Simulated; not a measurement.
# Formation energy and levels of the hydrogen interstitial H_i (antibonding, by N) in Ca3Al2N4 (C2/c), part 2 of 2

Wanted: the transition levels of a hydrogen interstitial in Ca3Al2N4 (C2/c), from a cell of 72 host atoms with 1 H put in.

Place-levels on PBEsol runs: charge-transition levels and formation energies with image-charge correction and potential alignment at the atomic sites; PAW set soft_1.

So far. Step 3 (Levels against the band edges, PBEsol): Under PBEsol the gap is 2.49 eV, (+1/0) 2.32, (0/−1) 0.71 eV; the steps are inverted, so the lowest state changes at (+1/−1) 1.52 eV.

### Step 3. Levels against the band edges, PBEsol (continued)

Chemical potentials of the elements' reference phases, run alike. Formation energies (elemental references), with the Fermi level at the valence top and at the conduction bottom (gap 2.49 eV):

```
charge  at valence top (eV)  at conduction bottom (eV)  correction included (eV)
    +1                -0.87                       1.62                      0.14
     0                 1.45                       1.45                      0.00
    −1                 2.16                      -0.33                      0.09
```

(Fermi level (eV), lowest formation energy (eV)): (0.00, -0.87), (0.23, -0.64), (0.45, -0.42), (0.68, -0.19), (0.91, 0.03), (1.13, 0.26), (1.36, 0.49), (1.59, 0.57), (1.81, 0.35), (2.04, 0.12), (2.27, -0.11), (2.49, -0.33)

### Step 4. Effect of the sampling

The relaxations' own energies give the levels at their sampling, for comparison.

Input file levels.relax_mesh.yaml:

```yaml
host:
  run: host.relax.run
  levels_from: { run: edges.relax.run }
states: [qm1.relax.run, q0_M1.relax.run, qp1.relax.run]
chemical_potentials:
  H:
    energy: -15.609228
    dataset: "<sha256 of the dataset>"
```

Run with:

```console
$ dft place-levels levels.relax_mesh.yaml -- --threads 4 --pin off --max-ram 7536MiB
```

Numbers of over 12 decimals in the logs are rounded to 6 here.

Output:

```text
[...]
formation energy of charge +1: -0.883 eV with the Fermi level at the valence edge
formation energy of charge 0: +1.410 eV with the Fermi level at the valence edge
formation energy of charge -1: +2.124 eV with the Fermi level at the valence edge
  edges by pbesol of host.levels_from (edges.relax.run), its mesh sampled to repeats of 27.38 Å (the valence edge +0.179 eV and the conduction edge -0.127 eV from those of the host's own run), gap 2.493 eV; the host is sampled to repeats of 9.87 Å
[... the lines on each state left out ...]
```

Run time: 0.12 s. Hardware: 4 threads of Arm Neoverse V2, shared host.

Levels between neighbouring charges, in eV above the valence top:

```
                        gap (eV)  (+1/0)  (0/−1)
one point at (¼, ¼, ¼)      2.49    2.29    0.71
  a 2×2×2 shifted mesh      2.49    2.32    0.71
```

Going from one point at (¼, ¼, ¼) to a 2×2×2 shifted mesh moves the levels that carry no band-filling term by up to 0.03 eV and formation energies against the elements by up to 0.04 eV.

### Step 5. place-levels, LDA

LDA on the same structure is run to see how far the result rests on the functional, though not on the errors that semilocal functionals share; the sampling changes too, to one point at (¼, ¼, ¼), so differences hold both changes.

Input file qm1.lda/input.yaml:

```yaml
crystal:
  checkpoint: "../qm1.relax.run"
  host: checkpoint
total_charge: -1
basis:
  ecutwfc: 420
  xc_grid: 2
hamiltonian:
  xc: lda
  pseudopotentials: { kind: paw, paw: { folder: soft_1 }, xc_functional: pbe }
kpoints:
  mp_grid: { grid: [1, 1, 1], shift: [0.25, 0.25, 0.25] }
scf:
  occupations: { method: fermi_dirac, width: 0.01 }
  max_iter: 100
output:
  forces: true
  eigenvalues: true
  charged_corrections:
    epsilon: [[5.63, 0.0, 0.04], [0.0, 5.68, 0.0], [0.04, 0.0, 5.48]]
    static_epsilon: [[16.38, 0.0, -0.46], [0.0, 16.13, 0.0], [-0.46, 0.0, 22.65]]
    defect_position: [0.416075, 0.600323, 0.369555]
checkpoint:
  write: "../qm1.lda.run"
  compress: false
  write_wavefunctions: false
  write_every: 100000
```

Elapsed: 17 s, on 4 threads; peak memory 1.6 GiB.

Input file levels.lda.yaml:

```yaml
host:
  run: host.lda.run
  levels_from: { run: edges.lda.run }
states: [qm1.lda.run, q0_M1.lda.run, qp1.lda.run]
geometry_from:
  qm1.lda.run: qm1.relax.run
  q0_M1.lda.run: q0_M1.relax.run
  qp1.lda.run: qp1.relax.run
  host.lda.run: host.relax.run
chemical_potentials:
  H:
    energy: -15.478537
    dataset: "<sha256 of the dataset>"
```

Run with:

```console
$ dft place-levels levels.lda.yaml -- --threads 4 --pin off --max-ram 7536MiB
```

Output:

```text
[...]
formation energy of charge +1: -1.129 eV with the Fermi level at the valence edge
formation energy of charge 0: +1.185 eV with the Fermi level at the valence edge
formation energy of charge -1: +1.921 eV with the Fermi level at the valence edge
  edges by lda of host.levels_from (edges.lda.run), its mesh sampled to repeats of 27.38 Å (the valence edge +0.179 eV and the conduction edge -0.124 eV from those of the host's own run), gap 2.455 eV; the host is sampled to repeats of 9.87 Å
[... the lines on each state left out ...]
```

Run time: 0.19 s. Hardware: 4 threads.

Under LDA the gap is 2.46 eV, (+1/0) 2.31, (0/−1) 0.74 eV; the steps are inverted, so the lowest state changes at (+1/−1) 1.52 eV.

### Step 6. The ladder

Levels between neighbouring charges, in eV above each run's own valence top:

```
                                     gap (eV)  (+1/0)  (0/−1)  CPU time a state at this stage (restarts are quicker than cold starts)
         PBEsol, 2×2×2 shifted mesh      2.49    2.32    0.71                                                                   7 min
LDA on PBEsol structures, (¼, ¼, ¼)      2.46    2.31    0.74                                                                   100 s
```

### Step 7. What came out

| Item | Value |
| --- | --- |
| gap of the host | 2.49 eV (PBEsol) |
| level (plus 1/0) | 2.32 eV above the valence top, not a change between lowest states |
| level (0/minus 1) | 0.71 eV above the valence top, not a change between lowest states |
| level (plus 1/minus 1) | 1.52 eV above the valence top |
| lowest of the charges placed, just above the valence top (0.02 eV) | +1 |
| lowest of the charges placed, just below the conduction bottom (0.02 eV) | −1 |
| lowest formation energy at mid-gap of the charges run, elemental references | 0.38 eV |

In words: Of the charges placed (−1, 0 and +1), the lowest changes at 1.52 eV (+1/−1) above the valence top, in a gap of 2.49 eV. (+1/−1) passes over charge 0, which lies 0.81 eV above the two there; a lower structure or spin state of it, if missed, would change that. Charges above +1 and below −1 were not placed, so these runs say nothing of levels that involve them. States placed: +1 at 0 μB; 0 at 1 μB; −1 at 0 μB. Other spin states or structures, where not listed, weren't placed. At charge −1, 0 and +1 the atom put in ends up to 2.2 Å from its starting place, so the name tells the start alone and the levels can join different sites. H is taken at its element; compounds, which aren't counted here, bound the chemical potentials and would shift these formation energies. Going from one point at (¼, ¼, ¼) to a 2×2×2 shifted mesh moves the levels that carry no band-filling term by up to 0.03 eV and formation energies against the elements by up to 0.04 eV. Limits: PBEsol makes the gap too small and tends to spread out bound carriers; where a gas molecule sets a chemical potential or the host's formation energy, its binding is uncorrected; force components of up to 0.10 eV/Å remain in a run at the final settings.

[Logs are printed without paths, hosts, clocks, repeated set-up lines and the standing remarks that a program may print on its own settings, such as how far it seeks lower states.]

[Hosts, paths, dates, database ids (printed as entryN), source tags and the programs' standing remarks are cut or masked in the printed files.]

[Where a table of states has a column of steps, it counts the stored structures, which are thinned; the runs took as many ionic steps or more.]

[A defect's name tells the site on which it was built; relaxed atoms can leave that site.]

[For some hosts the program warned that the k-mesh of the response run may be too coarse for force constants and the static dielectric constant; such warnings are not shown here.]
